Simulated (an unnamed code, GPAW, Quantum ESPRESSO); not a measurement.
# Mg2Ge: valence-band photoemission, part 8 of 9

Wanted: projected DOS of Mg2Ge, weighted into photoemission and X-ray emission spectra, at several levels of theory.

unnamed code, Quantum ESPRESSO 7.5 and GPAW 26.7.0; DFT, PBE, plane-wave PAW, default files, scalar-relativistic (the session's first sound run).

So far. Step 5 (Quantum ESPRESSO: self-consistent run): The run ends at a pressure of 0.99 GPa. Step 8 (Quantum ESPRESSO: bands): On this path the gap is indirect, 0.15 eV, with the valence top at Γ and the conduction bottom at X. The least direct gap is 1.06 eV.

The database entry behind the starting cell differs from later determinations by our own check (0.1 to 0.3 % short, probably kX units), so it need not match the best structure at ambient conditions.

### 9. The same cell in GPAW

This step: DFT, PBE, PAW datasets of GPAW, plane waves, scalar-relativistic (GPAW 26.7.0).

GPAW, with its own PAW datasets and plane waves, is a further check on the main run's cell.

run.py reads:

```python
import json
import numpy as np
from ase import Atoms
from ase.parallel import paropen
from gpaw import GPAW, PW, FermiDirac, Mixer, MixerDif, setup_paths

atoms = Atoms(['Ge', 'Mg', 'Mg'],
              cell=[[0.0, 3.189, 3.189], [3.189, 0.0, 3.189], [3.189, 3.189, 0.0]],
              scaled_positions=[[0.0, 0.0, 0.0], [0.75, 0.75, 0.75], [0.25, 0.25, 0.25]],
              pbc=(True, True, True))
params = dict(mode=PW(420),
              xc='PBE',
              kpts={'size': (10, 10, 10), 'gamma': True},
              occupations=FermiDirac(0.05),
              nbands=-10,
              maxiter=200,
              txt='gs.txt')
atoms.calc = calc = GPAW(**params)
atoms.get_potential_energy()
ef = calc.get_fermi_level()
nk, ns = len(calc.get_ibz_k_points()), calc.get_number_of_spins()
out = dict(free=atoms.get_potential_energy(force_consistent=True), ef=ef, nel=calc.get_number_of_electrons(), cell=atoms.cell[:], frac=atoms.get_scaled_positions(wrap=False),
           eig=[[calc.get_eigenvalues(k, s) for k in range(nk)] for s in range(ns)], forces=atoms.get_forces(apply_constraint=False))
dense = calc.fixed_density(kpts={'size': (14, 14, 14), 'gamma': True}, txt='dos.txt')
out['eig_dense'] = [[dense.get_eigenvalues(k, s) for k in range(len(dense.get_ibz_k_points()))] for s in range(ns)]
dos = dense.dos(shift_fermi_level=False)
e = ef + np.arange(-30, 12, 0.05)
out['e'], out['dos'] = e - ef, dos.raw_dos(e, width=0.1)
kpts = [[0.0, 0.0, 0.0], [0.033333, 0.0, 0.033333], [0.066667, 0.0, 0.066667], [0.1, 0.0, 0.1], ..., [0.5, 0.0, 0.5]]  # list cut here
bands = calc.fixed_density(kpts=kpts, symmetry='off', txt='bands.txt', convergence={'bands': -2})
out['band_e'] = [[bands.get_eigenvalues(k, s) for k in range(len(kpts))] for s in range(ns)]
with paropen('out.json', 'w') as f:
    json.dump(out, f, default=lambda a: a.tolist())
```

Started as:

```console
OMP_NUM_THREADS=1 mpirun -n 4 gpaw python run.py > run.log
```

The program printed:

```text
__  _  _
 | _ |_)|_||  |
 |__||  | ||/\| - 26.7.0

units:  Angstrom and eV
cores:  4
OpenMP: True

Versions:

Paths:

Git-hashes:

OMP_NUM_THREADS: 1

Environment variables:
  GPAW_CPUPY:          False
  GPAW_DEBUG:          False
  GPAW_MPI_BACKEND:    cgpaw
  GPAW_MPI_OPTIONS:    None
  GPAW_NO_C_EXTENSION: False
  GPAW_NO_GPU_MPI:     False
  GPAW_TRACE:          False
  GPAW_USE_GPUS:       False

Input parameters:
  mode=PW(ecut=420.0),
  kpts=MonkhorstPack(size=(10, 10, 10), gamma=True),
  maxiter=200,
  nbands=-10,
  occupations=Occupations(name='fermi-dirac', width=0.05, fixmagmom=False),
  xc=XC(name='PBE')

Diagonalizing LCAO Hamiltonian
Converting LCAO to pw mode

                      Mg

            Mg

       Ge

Atoms  # Å, Bohr magnetons
|   | symbol |        x |        y |        z |    initial magnetic moments |
|---|--------|----------|----------|----------|-----------------------------|
| 0 |     Ge | 0.000000 | 0.000000 | 0.000000 | ( 0.0000,  0.0000,  0.0000) |
| 1 |     Mg | 4.783500 | 4.783500 | 4.783500 | ( 0.0000,  0.0000,  0.0000) |
| 2 |     Mg | 1.594500 | 1.594500 | 1.594500 | ( 0.0000,  0.0000,  0.0000) |

Unit cell  # Å
| periodic |        x |        y |        z |  lengths |    angles |
|----------|----------|----------|----------|----------|-----------|
|      yes | 0.000000 | 3.189000 | 3.189000 | 4.509927 | 60.000000 |
|      yes | 3.189000 | 0.000000 | 3.189000 | 4.509927 | 60.000000 |
|      yes | 3.189000 | 3.189000 | 0.000000 | 4.509927 | 60.000000 |

Number of symmetries: 48
Symmetry operations  # r_c * U_cc + t_c -> r_c
|    | kind |            matrix            |
|----|------|------------------------------|
|  0 |  σ   |  1, 0, 0,  1, 0,-1,  1,-1, 0 |
|  1 |  C2  |  1, 0, 0,  1,-1, 0,  1, 0,-1 |
|  2 |  E   |  1, 0, 0,  0, 1, 0,  0, 0, 1 |
|  3 |  σ   |  1, 0, 0,  0, 0, 1,  0, 1, 0 |
|  4 |  C4  |  1, 0,-1,  1, 0, 0,  1,-1, 0 |
|  5 |  S6  |  1, 0,-1,  1,-1, 0,  1, 0, 0 |
|  6 |  σ   |  1, 0,-1,  0, 1,-1,  0, 0,-1 |
|  7 |  C3  |  1, 0,-1,  0, 0,-1,  0, 1,-1 |
|  8 |  S6  |  1,-1, 0,  1, 0, 0,  1, 0,-1 |
|  9 |  C4  |  1,-1, 0,  1, 0,-1,  1, 0, 0 |
| 10 |  C3  |  1,-1, 0,  0,-1, 1,  0,-1, 0 |
| 11 |  σ   |  1,-1, 0,  0,-1, 0,  0,-1, 1 |
| 12 |  σ   |  0, 1, 0,  1, 0, 0,  0, 0, 1 |
| 13 |  C4  |  0, 1, 0,  0, 1,-1, -1, 1, 0 |
| 14 |  C3  |  0, 1, 0,  0, 0, 1,  1, 0, 0 |
| 15 |  S6  |  0, 1, 0, -1, 1, 0,  0, 1,-1 |
| 16 |  C2  |  0, 1,-1,  1, 0,-1,  0, 0,-1 |
| 17 |  σ   |  0, 1,-1,  0, 1, 0, -1, 1, 0 |
| 18 |  S4  |  0, 1,-1,  0, 0,-1,  1, 0,-1 |
| 19 |  C4  |  0, 1,-1, -1, 1, 0,  0, 1, 0 |
| 20 |  C3  |  0, 0, 1,  1, 0, 0,  0, 1, 0 |
| 21 |  σ   |  0, 0, 1,  0, 1, 0,  1, 0, 0 |
| 22 |  S6  |  0, 0, 1,  0,-1, 1, -1, 0, 1 |
| 23 |  C4  |  0, 0, 1, -1, 0, 1,  0,-1, 1 |
| 24 |  S4  |  0, 0,-1,  1, 0,-1,  0, 1,-1 |
| 25 |  C3  |  0, 0,-1,  0, 1,-1,  1, 0,-1 |
| 26 |  C2  |  0, 0,-1,  0,-1, 0, -1, 0, 0 |
| 27 |  S6  |  0, 0,-1, -1, 0, 0,  0,-1, 0 |
| 28 |  S4  |  0,-1, 1,  1,-1, 0,  0,-1, 0 |
| 29 |  C4  |  0,-1, 1,  0, 0, 1, -1, 0, 1 |
| 30 |  C2  |  0,-1, 1,  0,-1, 0,  1,-1, 0 |
| 31 |  σ   |  0,-1, 1, -1, 0, 1,  0, 0, 1 |
| 32 |  C3  |  0,-1, 0,  1,-1, 0,  0,-1, 1 |
| 33 |  S6  |  0,-1, 0,  0, 0,-1, -1, 0, 0 |
| 34 |  S4  |  0,-1, 0,  0,-1, 1,  1,-1, 0 |
| 35 |  C2  |  0,-1, 0, -1, 0, 0,  0, 0,-1 |
| 36 |  C2  | -1, 1, 0,  0, 1, 0,  0, 1,-1 |
| 37 |  S6  | -1, 1, 0,  0, 1,-1,  0, 1, 0 |
| 38 |  S4  | -1, 1, 0, -1, 0, 1, -1, 0, 0 |
| 39 |  C3  | -1, 1, 0, -1, 0, 0, -1, 0, 1 |
| 40 |  S6  | -1, 0, 1,  0, 0, 1,  0,-1, 1 |
| 41 |  C2  | -1, 0, 1,  0,-1, 1,  0, 0, 1 |
| 42 |  C3  | -1, 0, 1, -1, 1, 0, -1, 0, 0 |
| 43 |  S4  | -1, 0, 1, -1, 0, 0, -1, 1, 0 |
| 44 |  C2  | -1, 0, 0,  0, 0,-1,  0,-1, 0 |
| 45 |  i   | -1, 0, 0,  0,-1, 0,  0, 0,-1 |
| 46 |  σ   | -1, 0, 0, -1, 1, 0, -1, 0, 1 |
| 47 |  C2  | -1, 0, 0, -1, 0, 1, -1, 1, 0 |

BZ-sampling:
  Number of BZ points: 1000
  Number of IBZ points: 47

  Monkhorst-Pack size: [10, 10, 10]
  Monkhorst-Pack shift: [0.05, 0.05, 0.05]

K-points  # in reciprocal-cell coordinates
|     |                                coordinates |     weight |
|-----|--------------------------------------------|------------|
|   0 | (  0.00000000,   0.00000000,   0.00000000) | 0.00100000 |
|   1 | (  0.10000000,   0.10000000,   0.00000000) | 0.00600000 |
|   2 | (  0.10000000,   0.10000000,   0.10000000) | 0.00800000 |
|   3 | (  0.20000000,   0.10000000,   0.10000000) | 0.01200000 |
|   4 | (  0.20000000,   0.20000000,   0.00000000) | 0.00600000 |
|   5 | (  0.20000000,   0.20000000,   0.10000000) | 0.02400000 |
|   6 | (  0.20000000,   0.20000000,   0.20000000) | 0.00800000 |
|   7 | (  0.30000000,   0.20000000,   0.10000000) | 0.02400000 |
|   8 | (  0.30000000,   0.20000000,   0.20000000) | 0.02400000 |
|   9 | (  0.30000000,   0.30000000,   0.00000000) | 0.00600000 |
| ... |                                            |            |
|  46 | (  0.50000000,   0.50000000,   0.50000000) | 0.00400000 |

Plane wave coefficients: 1295
Cutoff: 420.0 eV

Spin-components: 1 (collinear spins)
Bands:           22
Projectors:      15
Spin-degeneracy: 2
Datatype:        complex128

  Storage: CPU
  Wave functions: 20_564_192 bytes (5_141_048 per core)
  Projectors: 20_564_192 bytes (5_141_048 per core)

Parallelization:
  kpt:    4
  domain: 1
  band:   1

Density:
  Valence electrons: 24.0
  Components: 1
  Grid points: [24 24 24]
  Charge: 0.0  # |e|

Potential:
  Grid points: [24 24 24]

species:
  Ge:
    name:    Germanium
    Z:       32.0
    valence: 4
    core:    28
    charge:  0.0  # [|e|]
    file:    Ge.PBE.gz
    compensation charges:
      type: gauss
      rc: 0.32  # [Å]
      lmax: 2
    cutoffs:
      filter: 1.77  # [Å]
      core: 3.42  # [Å]
    projectors
    | kind |    occ | energy [eV] | rcut [Å] |
    |------|--------|-------------|----------|
    |   4s |  2.000 |     -11.726 |    1.005 |
    |   4p |  2.000 |      -3.896 |    1.005 |
    |    s |        |      15.485 |    1.005 |
    |    p |        |      23.315 |    1.005 |
    |    d |        |       0.000 |    1.005 |

    Using partial waves for Ge as LCAO basis

  Mg:
    name:    Magnesium
    Z:       12.0
    valence: 10
    core:    2
    charge:  0.0  # [|e|]
    file:    Mg.PBE.gz
    compensation charges:
      type: gauss
      rc: 0.33  # [Å]
      lmax: 2
    cutoffs:
      filter: 1.86  # [Å]
      core: 0.54  # [Å]
    projectors
    | kind |    occ | energy [eV] | rcut [Å] |
    |------|--------|-------------|----------|
    |   2s |  2.000 |     -79.840 |    1.090 |
    |   3s |  2.000 |      -4.705 |    1.090 |
    |   2p |  6.000 |     -46.613 |    1.085 |
    |   3p |  0.000 |      -1.330 |    1.085 |
    |    d |        |       0.000 |    1.037 |

    Using partial waves for Mg as LCAO basis

Reference energy: -67996.927630  # eV

eigensolver:
  PPCG
  Converge bands: occupied
  niter=2

density mixing:
  MSR1-Mixer
  Pratt-step length: 0.05
  Maximum mixing coefficient: 0.75
  Old densities: 10
  SVD Regularization: 0.005
  Good broyden scale: 1.0
  Trust region scale: 1.0
  Backstep threshold: 4.0
  History deletion threshold: 6.0
  Fourier metric: weight=20.0, sigma=0.015

occupation numbers:
  Fermi-Dirac:
    width: 0.0500  # eV

poisson solver:
  ecut: 3360.0  # eV

xc functional:
  name: PBE with 2 nearest neighbor stencil

convergence criteria:
- Maximum [total energy] change in last 3 cyles: 0.0005 eV / valence electron
- Maximum integral of absolute [dens]ity change: 0.0001 electrons / valence electron
- Maximum integral of absolute [eigenst]ate change: 4e-08 eV^2 / valence electron
maximum number of iterations: 200

SCF iterations
|iter     |      energy | eigst |  dens |
|---------|-------------|-------|-------|
|iter:   1|   -8.794380 | -0.20 |       |
|iter:   2|   -8.732879 | -2.28 | -1.17 |
|iter:   3|   -8.482577 | -1.79 | -1.20 |
|iter:   4|   -8.485068 | -3.37 | -1.85 |
|iter:   5|   -8.485568c| -3.96 | -2.31 |
|iter:   6|   -8.485575c| -5.80 | -3.54 |
|iter:   7|   -8.485577c| -6.82 | -3.95 |
|iter:   8|   -8.485577c| -8.19c| -4.86c|

Converged in 8 steps
Energy contributions relative to reference atoms: (reference = -67996.927630)

Energy contributions:
  Kinetic:          11.576440
  Coulomb:          -7.221651
  Zero:             -0.054649
  External:          0.000000
  Xc:              -12.785362
  Entropy:          -0.000711
  Spinorbit:         0.000000
  ----------------------------
  Free energy:      -8.485933
  Extrapolated:     -8.485577

dipole moment: (-20.795477, -20.795477, -20.795477)  # |e|*Ang

Fermi level: 4.646
Eigenvalues  # (at kpt = [0.000, 0.000, 0.000])
| band index |      eig [eV] | occ [0-2] |
|------------|---------------|-----------|
|          0 |       -71.644 |     2.000 |
|        ... |               |           |
|          4 |       -38.420 |     2.000 |
|          5 |       -38.406 |     2.000 |
|          6 |       -38.406 |     2.000 |
|          7 |       -38.406 |     2.000 |
|          8 |        -5.200 |     2.000 |
|          9 |         4.547 |     1.755 |
|         10 |         4.547 |     1.755 |
|         11 |         4.547 |     1.755 |
|         12 |         5.628 |     0.000 |
|         13 |         7.360 |     0.000 |
|         14 |         7.360 |     0.000 |
|         15 |         7.360 |     0.000 |
|         16 |        10.646 |     0.000 |
|         17 |        10.646 |     0.000 |
|         18 |        10.750 |     0.000 |
|         19 |        11.637 |     0.000 |
|        ... |               |           |
|         21 |        11.637 |     0.000 |

Gap: 0.134 eV
Transition (v -> c):
  (s=0, k=0, n=11, [0.00, 0.00, 0.00]) -> (s=0, k=41, n=12, [0.50, 0.50, 0.00])
Direct/indirect transitions are different
Direct gap: 1.081 eV
Transition at: (s=0, k=0, n=11, [0.00, 0.00, 0.00])

Forces  # eV/Ang
|        x |        y |        z |
|----------|----------|----------|
| -0.00000 | -0.00000 |  0.00000 |  # Ge   0
| -0.00000 | -0.00000 | -0.00000 |  # Mg   1
| -0.00000 | -0.00000 |  0.00000 |  # Mg   2

  Forces:  0.072  #

Max RSS: 244.207  # MiB
```

This step gave:

| Quantity | Value |
| --- | --- |
| free energy | -8.486 eV |
| Fermi energy | 4.646 eV |
| gap on the path | 0.1336 eV |
| least direct gap on the path | 1.081 eV |
| valence top on path | 0 eV |
| gap from the DOS mesh | 0.1337 eV |

The electronic bands at the labelled points (eV, zero at the valence-band maximum; v1 is the highest filled band, c1 the lowest empty one):

| point | v4 | v3 | v2 | v1 | c1 | c2 | c3 | c4 |
| --- | --- | --- | --- | --- | --- | --- | --- | --- |
| Γ | -9.75 | 0.00 | 0.00 | 0.00 | 1.08 | 2.81 | 2.81 | 2.81 |
| 0.47 of the way | -9.16 | -2.54 | -1.20 | -1.20 | 1.47 | 1.94 | 4.90 | 4.91 |
| X | -8.04 | -4.54 | -2.02 | -2.02 | 0.13 | 0.54 | 7.92 | 7.92 |
| 0.47 of the way | -8.03 | -4.45 | -2.60 | -1.94 | 0.36 | 1.26 | 7.27 | 7.31 |
| U | -8.06 | -4.11 | -3.52 | -1.69 | 0.70 | 3.13 | 6.07 | 6.10 |
| jump to K | -8.06 | -4.11 | -3.52 | -1.69 | 0.70 | 3.13 | 6.07 | 6.10 |
| 0.47 of the way | -8.94 | -3.32 | -2.19 | -0.48 | 2.23 | 3.70 | 3.75 | 3.83 |
| Γ | -9.75 | 0.00 | 0.00 | 0.00 | 1.08 | 2.81 | 2.81 | 2.81 |
| 0.47 of the way | -9.31 | -2.80 | -0.41 | -0.41 | 1.47 | 3.27 | 3.27 | 4.61 |
| L | -8.50 | -4.86 | -0.74 | -0.74 | 1.02 | 2.75 | 2.75 | 4.84 |
| 0.47 of the way | -8.30 | -4.52 | -2.48 | -1.42 | 2.26 | 2.30 | 4.49 | 5.46 |
| W | -8.00 | -3.69 | -3.69 | -2.72 | 2.78 | 3.74 | 3.79 | 3.79 |
| 0.53 of the way | -8.02 | -4.35 | -2.66 | -2.40 | 1.02 | 1.53 | 6.05 | 6.53 |
| X | -8.04 | -4.54 | -2.02 | -2.02 | 0.13 | 0.54 | 7.92 | 7.92 |

The electronic bands as a text plot (rows in eV, shown from -8.0 to 5.9 only):

```
    5.6 |+     ++         ++      +++++ ++   +      ++++     +
    5.0 | +   ++           ++       +     ++++++++++  +++   +
    4.5 |  ++              +++++ +++       ++           ++ ++
    3.9 |   ++            +   ++++++      +          +   +++
    3.3 | ++                     +++++   ++++++    ++    + +
    2.7 |++  +           +         +++++++     +++++  +++++++
    2.1 |  ++++         +      ++++++               ++++    +
    1.6 | +   ++            +++      +  ++++++     ++        ++
    1.0 |+     ++++    +  ++          ++      +++++          +++
    0.4 |         ++++++++                                     ++
   -0.2 |***                     ************
   -0.8 | ****               ****  * *  **   ********
   -1.3 |   * ***         ***    ** *              ****
   -1.9 |    *   *********      * **      *          * *       **
   -2.5 |     *        *       * *         *          * ********
   -3.1 |      **       *    ** *           *          **   **
   -3.7 |        **      *******             **          ***
   -4.2 |          **  ***  *                  *      ***   ****
   -4.8 |            **                         ******          *
   -5.4 |
   -6.0 |
   -6.6 |
   -7.1 |
   -7.7 |
         Γ           X  U|K            Γ         L        W     X
```

The DOS has structure finer than the step of the table below, so its rows give means over 0.5 eV, whole bins alone (the curve runs from -10.9 to 6.7 eV). Peaks (eV: height): -8.10: 2.25, -4.10: 2.47, 2.90: 2.37, 3.40: 2.28, 4.20: 2.27, 5.20: 2.38, 6.50: 2.72.

The DOS by E, zero at the valence-band maximum; means over each step:

| E (eV) | DOS (states/eV/cell) |
| --- | --- |
| -10.5 | 0 |
| -10.0 | 0.0108 |
| -9.5 | 0.331 |
| -9.0 | 0.773 |
| -8.5 | 1.72 |
| -8.0 | 1.16 |
| -7.5 | 2.0e-4 |
| -7.0 | 0 |
| -6.5 | 0 |
| -6.0 | 0 |
| -5.5 | 0 |
| -5.0 | 0.0736 |
| -4.5 | 1.01 |
| -4.0 | 1.77 |
| -3.5 | 0.979 |
| -3.0 | 1.07 |
| -2.5 | 1.23 |
| -2.0 | 1.68 |
| -1.5 | 1.69 |
| -1.0 | 1.50 |
| -0.5 | 0.831 |
| 0.0 | 0.183 |
| 0.5 | 0.270 |
| 1.0 | 0.761 |
| 1.5 | 1.41 |
| 2.0 | 1.74 |
| 2.5 | 1.57 |
| 3.0 | 1.86 |
| 3.5 | 1.97 |
| 4.0 | 1.57 |
| 4.5 | 1.53 |
| 5.0 | 1.62 |
| 5.5 | 1.72 |
| 6.0 | 1.37 |

(Part 8 of 9 ends here.)

[Logs are printed without paths, hosts, clocks, repeated set-up lines and the standing remarks that a program may print on its own settings, such as how far it seeks lower states.]

[Hosts, paths, dates, database ids (printed as entryN), source tags and the programs' standing remarks are cut or masked in the printed files.]

[Maps of the electrostatic potential energy from the unnamed code leave out the sawtooth potential of an applied field or a dipole correction, so their vacuum need not be flat; work functions include it.]

[Peak lists hold at most the 14 tallest peaks of each spectrum; further lines can be left out.]
